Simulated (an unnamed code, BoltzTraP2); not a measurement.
# Strain and the band edges of NaCrO2

Aim: how do the band edges of NaCrO2 move and split under small strains? The cell was relaxed beforehand at this level; its volume lies 3.4 % under that of the starting entry.

Method: DFT LDA+U, scalar-relativistic, plane waves, PAW, in the unnamed code.

Most raw output is cut from this account.

### Step 1. Set-up

It takes space group R-3m (No. 166, trigonal). Conventional cell: a = 2.963 Å, b = 2.963 Å, c = 15.518 Å, α = 90.00°, β = 90.00°, γ = 120.00°. Nearest to Na lie 6 O at 2.32 Å. Nearest to Cr lie 6 O at 2.00 Å. Nearest to O lie 3 Cr at 2.00 Å and 3 Na at 2.32 Å. Farther neighbours and most contacts between anions are not listed.

Structure file:

```cif
data_structure
_symmetry_space_group_name_H-M 'P 1'
_symmetry_Int_Tables_number 1
_cell_length_a 5.4483
_cell_length_b 5.4483
_cell_length_c 5.4483
_cell_angle_alpha 31.561
_cell_angle_beta 31.561
_cell_angle_gamma 31.561
_cell_volume 39.34
loop_
_atom_site_label
_atom_site_type_symbol
_atom_site_fract_x
_atom_site_fract_y
_atom_site_fract_z
_atom_site_occupancy
Na1 Na 0.50000 0.50000 0.50000 1
Cr2 Cr 0.00000 0.00000 0.00000 1
O3 O 0.26720 0.26720 0.26720 1
O4 O 0.73280 0.73280 0.73280 1
```

### Step 2. Tight relaxation

The runs that follow take small differences, which need a base closer to rest than an ordinary relaxation gives.

input.yaml

```yaml
crystal:
  lattice:
    - [1.4816894322, 0.8554537926, 5.1726518534]
    - [-1.4816894322, 0.8554537926, 5.1726518534]
    - [0.0, -1.7109075851, 5.1726518534]
  atoms:
    - { symbol: Na, position: [0.5, 0.5, 0.5] }
    - { symbol: Cr, position: [1.0, 0.0, 0.0], spin: 2.72 }
    - { symbol: O, position: [0.267195727, 0.267195727, 0.267195727] }
    - { symbol: O, position: [0.732804273, 0.732804273, 0.732804273] }
kpoints:
  mp_grid: { grid: [9, 9, 9] }
hamiltonian:
  xc: lda
  hubbard: { sites: [{ species: Cr, l: d, u_eff: 3.7 }] }
scf:
  occupations: { method: gaussian, width: 0.02 }
output:
  forces: true
  stress: true
  eigenvalues: true
  populations: true
magnetization:
  spin_polarized: true
relax:
  adjacent_minimum: "off"
  f_tol: 0.001
  max_steps: 60
  cell: { stress_tol: 0.01 }
```

Launch:

```bash
> dft run input.yaml --threads 2 --pin off --max-ram 5120MiB --backend cpu --events-out ev --progress --plain --runs-dir out
```

Run time: 12 s. Hardware: 2 threads of AMD EPYC 9B45 (Zen 5), shared host; peak memory 0.56 GiB.

Little changed from the start: no atom moved by 0.005 Å and no cell edge by 0.1 %.

This step gave:

```yaml
free_energy: -5900.6376 eV
magnetization: 3.000 μB
absolute_magnetization: 3.157 μB
site_moments: 3.13e-5, 2.474, -0.01928, -0.01928 μB
pressure: 3.05e-5 GPa
energy_per_atom: -1475.1594 eV
volume_per_atom: 9.834 Å³
gap_by_spin: 2.763, 4.479 eV
vbm_k: 0.4444, 0.4444, -0.4444
cbm_k: 0.2222, 0.2222, 0.4444
gap_on_the_ground_state_mesh: 2.763 eV
direct_gap_on_the_ground_state_mesh: 2.794 eV
```

### Step 3. Curvature at the band edges

The curvature is taken from levels at small steps around each extremum, in 13 directions and at two step lengths.

input.yaml

```yaml
crystal:
  lattice:
    - [1.4816443606, 0.8554277705, 5.1724895618]
    - [-1.4816443606, 0.8554277705, 5.1724895618]
    - [0.0, -1.7108555409, 5.1724895618]
  atoms:
    - { symbol: Na, position: [0.5, 0.5, 0.5] }
    - { symbol: Cr, position: [1.0, 0.0, 0.0], spin: 2.72 }
    - { symbol: O, position: [0.267187893, 0.267187893, 0.267187893] }
    - { symbol: O, position: [0.732812107, 0.732812107, 0.732812107] }
kpoints:
  mp_grid: { grid: [9, 9, 9] }
hamiltonian:
  xc: lda
  hubbard: { sites: [{ species: Cr, l: d, u_eff: 3.7 }] }
scf:
  occupations: { method: gaussian, width: 0.01 }
  n_extra_bands: 10
output:
  eigenvalues: true
  populations: true
  eigenstates:
    kpoints:
      - [0.248971705, 0.248971705, -0.49278419]
      - [0.250858193, 0.247085217, -0.49278419]
      - [0.250060869, 0.250060869, -0.494962519]
      - [0.255557523, 0.255557523, -0.486198371]
      - [0.251075809, 0.248407912, -0.494324501]
      - [0.249535498, 0.246867601, -0.491243879]
      - [0.25496253, 0.252294633, -0.488127313]
      - [0.245648777, 0.24298088, -0.497441066]
      [... 257 more points cut here ...]
magnetization:
  spin_polarized: true
checkpoint:
  read: start.run
  write: ck
  compress: false
  write_wavefunctions: false
  write_every: 100000
```

Elapsed: 4.9 s, on 2 threads; peak memory 0.64 GiB; 9.3 s of CPU time.

Numbers from this step:

```
site moments                    : 3.13e-5, 2.474, -0.01927, -0.01927 μB
gap                             : 2.682 eV
least direct gap at the extrema : 2.801 eV
```

Principal masses from central differences at 0.008 and 0.03 1/Å; none where several bands meet, where no mass tensor could be fitted or where the gap at the point is too small for a parabola. Band extrema:

| band | point | k1 | k2 | k3 | valleys in the zone | degeneracy | E - E_VBM (eV) | direct gap there (eV) | m1 (m_e) | m2 (m_e) | m3 (m_e) | DOS mass of one valley (m_e) | conductivity mass (m_e) | non-parabolicity (1/eV) |
| --- | --- | --- | --- | --- | --- | --- | --- | --- | --- | --- | --- | --- | --- | --- |
| conduction | (0.25,0.25,0.51) | 0.249 | 0.249 | -0.4928 | 6 | 1 | 2.682 | 2.801 | 0.674 | 1.21 | 1.36 | 1.04 | 0.985 | - |
| conduction | F | 0 | -0.5 | -0.5 | 3 | 1 | 3.095 | 3.761 | 0.828 | 1.61 | 4.02 | 1.75 | 1.44 | - |
| conduction | Γ-S_0 0.68 | 0 | 0.2327 | -0.2327 | 6 | 1 | 3.122 | 3.32 | 1.14 | 2.73 | 5.68 | 2.6 | 2.11 | - |
| valence | (0.39,0.39,0.55) | 0.3896 | 0.3896 | -0.4502 | 6 | 1 | 0 | 3.022 | 1.57 | 3.6 | 6.84 | 3.38 | 2.83 | - |
| valence | Γ-S_0 0.68 | 0 | 0.2313 | -0.2313 | 6 | 1 | -0.1972 | 3.32 | 1.23 | 2.63 | 4.6 | 2.46 | 2.13 | - |

The refined gap is 2.682 eV, 81 meV under the value on the ground-state mesh, which misses an extremum.

### Step 4. Strained cell: uniform, +0.5 %

Uniform scaling of the cell gives the volume potentials and the stiffness against it.

The cell differs from the one that the last finished run ended in (a 5.448 → 5.475 Å, b 5.448 → 5.475 Å, c 5.448 → 5.475 Å).

input.yaml

```yaml
crystal:
  lattice:
    - [1.4890525824, 0.8597049093, 5.1983520096]
    - [-1.4890525824, 0.8597049093, 5.1983520096]
    - [0.0, -1.7194098186, 5.1983520097]
  atoms:
    - { symbol: Na, position: [0.5, 0.5, 0.5] }
    - { symbol: Cr, position: [1.0, 0.0, 0.0], spin: 2.72 }
    - { symbol: O, position: [0.267187893, 0.267187893, 0.267187893] }
    - { symbol: O, position: [0.732812107, 0.732812107, 0.732812107] }
kpoints:
  mp_grid: { grid: [9, 9, 9] }
hamiltonian:
  xc: lda
  hubbard: { sites: [{ species: Cr, l: d, u_eff: 3.7 }] }
scf:
  occupations: { method: gaussian, width: 0.01 }
  n_extra_bands: 7
output:
  forces: true
  stress: true
  eigenvalues: true
  populations: true
  eigenstates:
    kpoints:
      - [-0.248971705, -0.248971705, 0.49278419]
      - [-0.248971705, 0.49278419, -0.248971705]
      - [0.49278419, -0.248971705, -0.248971705]
      - [0.0, 0.5, 0.5]
      - [0.5, 0.0, 0.5]
      - [0.5, 0.5, 0.0]
      - [0.0, -0.23271032, 0.23271032]
      - [-0.23271032, 0.0, 0.23271032]
      - [-0.23271032, 0.23271032, 0.0]
      - [-0.389614685, -0.389614685, 0.450168734]
      - [-0.389614685, 0.450168734, -0.389614685]
      - [0.450168734, -0.389614685, -0.389614685]
  write_potential: true
  volumetric_format: npy
magnetization:
  spin_polarized: true
relax:
  adjacent_minimum: "off"
  f_tol: 0.002
  max_steps: 30
```

The job ended after 12 s (2 threads; peak memory 0.57 GiB).

Step by step:

| step | energy less that of the first step (eV) | largest force component (eV/Å) |
| --- | --- | --- |
| 1 | 0.0000 | 0.1288 |
| 2 | -0.0008 | 0.0511 |
| 3 | -0.0009 | 0.0001 |
| 4 | -0.0009 | 0.0002 |

The run keeps the 12 symmetry operations that it works with, so distortions that break them were not tested.

Final coordinates:

```xyz
4
Lattice="1.4891 0.8597 5.1984 -1.4891 0.8597 5.1984 0.0000 -1.7194 5.1984" Properties=species:S:1:pos:R:3 pbc="T T T"
Na    0.0000    0.0000    7.7975
Cr    1.4891    0.8597    5.1984
O     0.0000    0.0000    4.1739
O     0.0000    0.0000   11.4212
```

From the run's Fermi level; bands 1 to 35 are filled; both spin channels merged, filled and empty levels each in order. Levels at the listed points:

| k1 | k2 | k3 | band 33 (eV) | band 34 (eV) | band 35 (eV) | band 36 (eV) | band 37 (eV) | band 38 (eV) |
| --- | --- | --- | --- | --- | --- | --- | --- | --- |
| -0.249 | -0.249 | 0.4928 | -2.653 | -2.047 | -1.464 | 1.308 | 2.197 | 2.291 |
| -0.249 | 0.4928 | -0.249 | -2.653 | -2.047 | -1.464 | 1.308 | 2.197 | 2.291 |
| 0.4928 | -0.249 | -0.249 | -2.653 | -2.047 | -1.464 | 1.308 | 2.197 | 2.291 |
| 0 | 0.5 | 0.5 | -2.878 | -2.596 | -2.019 | 1.81 | 2.125 | 2.385 |
| 0.5 | 0 | 0.5 | -2.878 | -2.596 | -2.019 | 1.81 | 2.125 | 2.385 |
| 0.5 | 0.5 | 0 | -2.878 | -2.596 | -2.019 | 1.81 | 2.125 | 2.385 |
| 0 | -0.2327 | 0.2327 | -2.494 | -2.346 | -1.534 | 1.758 | 2.084 | 2.748 |
| -0.2327 | 0 | 0.2327 | -2.494 | -2.346 | -1.534 | 1.758 | 2.084 | 2.748 |
| -0.2327 | 0.2327 | 0 | -2.494 | -2.346 | -1.534 | 1.758 | 2.084 | 2.748 |
| -0.3896 | -0.3896 | 0.4502 | -2.697 | -2.171 | -1.337 | 1.66 | 2.348 | 2.36 |
| -0.3896 | 0.4502 | -0.3896 | -2.697 | -2.171 | -1.337 | 1.66 | 2.348 | 2.36 |
| 0.4502 | -0.3896 | -0.3896 | -2.697 | -2.171 | -1.337 | 1.66 | 2.348 | 2.36 |

The pressure is -2.13 GPa.

First to last step the energy falls by 0.001 eV; the largest move, 0.007 Å, is that of O3 and 1 other atom alike.

### Step 5. Strained cell: uniform, -0.5 %

The same strain reversed: the difference of the two runs gives the linear term.

The cell differs from the one that the last finished run ended in (a 5.475 → 5.421 Å, b 5.475 → 5.421 Å, c 5.475 → 5.421 Å).

Changes to input.yaml since step 4:

```diff
@@ -2,5 +2,5 @@
   lattice:
-    - [1.4890525824, 0.8597049093, 5.1983520096]
-    - [-1.4890525824, 0.8597049093, 5.1983520096]
-    - [0.0, -1.7194098186, 5.1983520097]
+    - [1.4742361388, 0.8511506316, 5.146627114]
+    - [-1.4742361388, 0.8511506316, 5.146627114]
+    - [0.0, -1.7023012632, 5.146627114]
   atoms:
```

Elapsed: 12 s, on 2 threads; peak memory 0.56 GiB; 22 s of CPU time.

Relaxation path:

| step | energy less that of the first step (eV) | largest force component (eV/Å) |
| --- | --- | --- |
| 1 | 0.0000 | 0.1359 |
| 2 | -0.0008 | 0.0562 |
| 3 | -0.0010 | 0.0002 |
| 4 | -0.0010 | 0.0003 |

The run keeps the 12 symmetry operations that it works with, so distortions that break them were not tested.

Final coordinates:

```
Na Cr O
1.0
     1.47424    0.85115    5.14663
    -1.47424    0.85115    5.14663
     0.00000   -1.70230    5.14663
Na Cr O
1 1 2
Direct
  0.50000 0.50000 0.50000
  0.00000 0.00000 0.00000
  0.26673 0.26673 0.26673
  0.73327 0.73327 0.73327
```

From the run's Fermi level; bands 1 to 35 are filled; both spin channels merged, filled and empty levels each in order. Levels at the listed points:

| k1 | k2 | k3 | band 33 (eV) | band 34 (eV) | band 35 (eV) | band 36 (eV) | band 37 (eV) | band 38 (eV) |
| --- | --- | --- | --- | --- | --- | --- | --- | --- |
| -0.249 | -0.249 | 0.4928 | -2.744 | -2.083 | -1.478 | 1.352 | 2.091 | 2.305 |
| -0.249 | 0.4928 | -0.249 | -2.744 | -2.083 | -1.478 | 1.352 | 2.091 | 2.305 |
| 0.4928 | -0.249 | -0.249 | -2.744 | -2.083 | -1.478 | 1.352 | 2.091 | 2.305 |
| 0 | 0.5 | 0.5 | -2.978 | -2.603 | -2.014 | 1.675 | 2.206 | 2.411 |
| 0.5 | 0 | 0.5 | -2.978 | -2.603 | -2.014 | 1.675 | 2.206 | 2.411 |
| 0.5 | 0.5 | 0 | -2.978 | -2.603 | -2.014 | 1.675 | 2.206 | 2.411 |
| 0 | -0.2327 | 0.2327 | -2.541 | -2.335 | -1.565 | 1.783 | 2.152 | 2.688 |
| -0.2327 | 0 | 0.2327 | -2.541 | -2.335 | -1.565 | 1.783 | 2.152 | 2.688 |
| -0.2327 | 0.2327 | 0 | -2.541 | -2.335 | -1.565 | 1.783 | 2.152 | 2.688 |
| -0.3896 | -0.3896 | 0.4502 | -2.757 | -2.224 | -1.367 | 1.681 | 2.274 | 2.358 |
| -0.3896 | 0.4502 | -0.3896 | -2.757 | -2.224 | -1.367 | 1.681 | 2.274 | 2.358 |
| 0.4502 | -0.3896 | -0.3896 | -2.757 | -2.224 | -1.367 | 1.681 | 2.274 | 2.358 |

The pressure is 2.28 GPa.

From the first step to the last the energy fell by 0.001 eV, and the largest move was 0.007 Å (O4 and 1 other atom alike).

### Step 6. Strained cell: along x, +0.5 %

A stretch along x gives the potentials and stresses for that axis.

Changes to input.yaml since step 5:

```diff
@@ -2,5 +2,5 @@
   lattice:
-    - [1.4742361388, 0.8511506316, 5.146627114]
-    - [-1.4742361388, 0.8511506316, 5.146627114]
-    - [0.0, -1.7023012632, 5.146627114]
+    - [1.4890525824, 0.8554277705, 5.1724895618]
+    - [-1.4890525824, 0.8554277705, 5.1724895618]
+    - [0.0, -1.7108555409, 5.1724895618]
   atoms:
```

Run time: 27 s. Hardware: 2 threads; peak memory 0.82 GiB; 52 s of CPU time.

No atom moved by 0.005 Å in the relaxation.

From the run's Fermi level; bands 1 to 35 are filled; both spin channels merged, filled and empty levels each in order. Levels at the listed points:

| k1 | k2 | k3 | band 33 (eV) | band 34 (eV) | band 35 (eV) | band 36 (eV) | band 37 (eV) | band 38 (eV) |
| --- | --- | --- | --- | --- | --- | --- | --- | --- |
| -0.249 | -0.249 | 0.4928 | -2.674 | -2.062 | -1.465 | 1.332 | 2.174 | 2.291 |
| -0.249 | 0.4928 | -0.249 | -2.678 | -2.06 | -1.471 | 1.317 | 2.164 | 2.298 |
| 0.4928 | -0.249 | -0.249 | -2.678 | -2.06 | -1.471 | 1.317 | 2.164 | 2.298 |
| 0 | 0.5 | 0.5 | -2.9 | -2.605 | -2.029 | 1.77 | 2.135 | 2.394 |
| 0.5 | 0 | 0.5 | -2.9 | -2.605 | -2.029 | 1.77 | 2.135 | 2.394 |
| 0.5 | 0.5 | 0 | -2.917 | -2.596 | -2.011 | 1.776 | 2.163 | 2.39 |
| 0 | -0.2327 | 0.2327 | -2.509 | -2.338 | -1.545 | 1.759 | 2.112 | 2.728 |
| -0.2327 | 0 | 0.2327 | -2.509 | -2.338 | -1.545 | 1.759 | 2.112 | 2.728 |
| -0.2327 | 0.2327 | 0 | -2.504 | -2.369 | -1.538 | 1.777 | 2.079 | 2.734 |
| -0.3896 | -0.3896 | 0.4502 | -2.712 | -2.193 | -1.344 | 1.676 | 2.341 | 2.346 |
| -0.3896 | 0.4502 | -0.3896 | -2.719 | -2.188 | -1.345 | 1.666 | 2.33 | 2.354 |
| 0.4502 | -0.3896 | -0.3896 | -2.719 | -2.188 | -1.345 | 1.666 | 2.33 | 2.354 |

### Step 7. Strained cell: along x, -0.5 %

Changes to input.yaml since step 6:

```diff
@@ -2,4 +2,4 @@
   lattice:
-    - [1.4890525824, 0.8554277705, 5.1724895618]
-    - [-1.4890525824, 0.8554277705, 5.1724895618]
+    - [1.4742361388, 0.8554277705, 5.1724895618]
+    - [-1.4742361388, 0.8554277705, 5.1724895618]
     - [0.0, -1.7108555409, 5.1724895618]
```

Elapsed: 26 s, on 2 threads; peak memory 0.81 GiB.

No atom moved by 0.005 Å in the relaxation.

From the run's Fermi level; bands 1 to 35 are filled; both spin channels merged, filled and empty levels each in order. Levels at the listed points:

| k1 | k2 | k3 | band 33 (eV) | band 34 (eV) | band 35 (eV) | band 36 (eV) | band 37 (eV) | band 38 (eV) |
| --- | --- | --- | --- | --- | --- | --- | --- | --- |
| -0.249 | -0.249 | 0.4928 | -2.719 | -2.062 | -1.472 | 1.333 | 2.12 | 2.31 |
| -0.249 | 0.4928 | -0.249 | -2.714 | -2.064 | -1.467 | 1.347 | 2.131 | 2.304 |
| 0.4928 | -0.249 | -0.249 | -2.714 | -2.064 | -1.467 | 1.347 | 2.131 | 2.304 |
| 0 | 0.5 | 0.5 | -2.95 | -2.589 | -1.999 | 1.721 | 2.198 | 2.409 |
| 0.5 | 0 | 0.5 | -2.95 | -2.589 | -1.999 | 1.721 | 2.198 | 2.409 |
| 0.5 | 0.5 | 0 | -2.932 | -2.597 | -2.018 | 1.715 | 2.172 | 2.41 |
| 0 | -0.2327 | 0.2327 | -2.52 | -2.338 | -1.548 | 1.786 | 2.129 | 2.714 |
| -0.2327 | 0 | 0.2327 | -2.52 | -2.338 | -1.548 | 1.786 | 2.129 | 2.714 |
| -0.2327 | 0.2327 | 0 | -2.526 | -2.306 | -1.555 | 1.769 | 2.161 | 2.709 |
| -0.3896 | -0.3896 | 0.4502 | -2.736 | -2.196 | -1.355 | 1.67 | 2.298 | 2.364 |
| -0.3896 | 0.4502 | -0.3896 | -2.729 | -2.201 | -1.354 | 1.68 | 2.31 | 2.356 |
| 0.4502 | -0.3896 | -0.3896 | -2.729 | -2.201 | -1.354 | 1.68 | 2.31 | 2.356 |

### Step 8. Strained cell: along z, +0.5 %

A stretch along z gives the potentials and stresses for that axis.

Changes to input.yaml since step 7:

```diff
@@ -2,5 +2,5 @@
   lattice:
-    - [1.4742361388, 0.8554277705, 5.1724895618]
-    - [-1.4742361388, 0.8554277705, 5.1724895618]
-    - [0.0, -1.7108555409, 5.1724895618]
+    - [1.4816443606, 0.8554277705, 5.1983520096]
+    - [-1.4816443606, 0.8554277705, 5.1983520096]
+    - [0.0, -1.7108555409, 5.1983520097]
   atoms:
```

The job ended after 12 s (2 threads; peak memory 0.57 GiB).

(Continued in part 2 of 2.)

[Launcher and loader lines and one remark on files are left out of these logs.]

[Logs are printed without paths, hosts, clocks, repeated set-up lines and the standing remarks that a program may print on its own settings, such as how far it seeks lower states.]

[Hosts, paths, dates, database ids (printed as entryN), source tags and the programs' standing remarks are cut or masked in the printed files.]
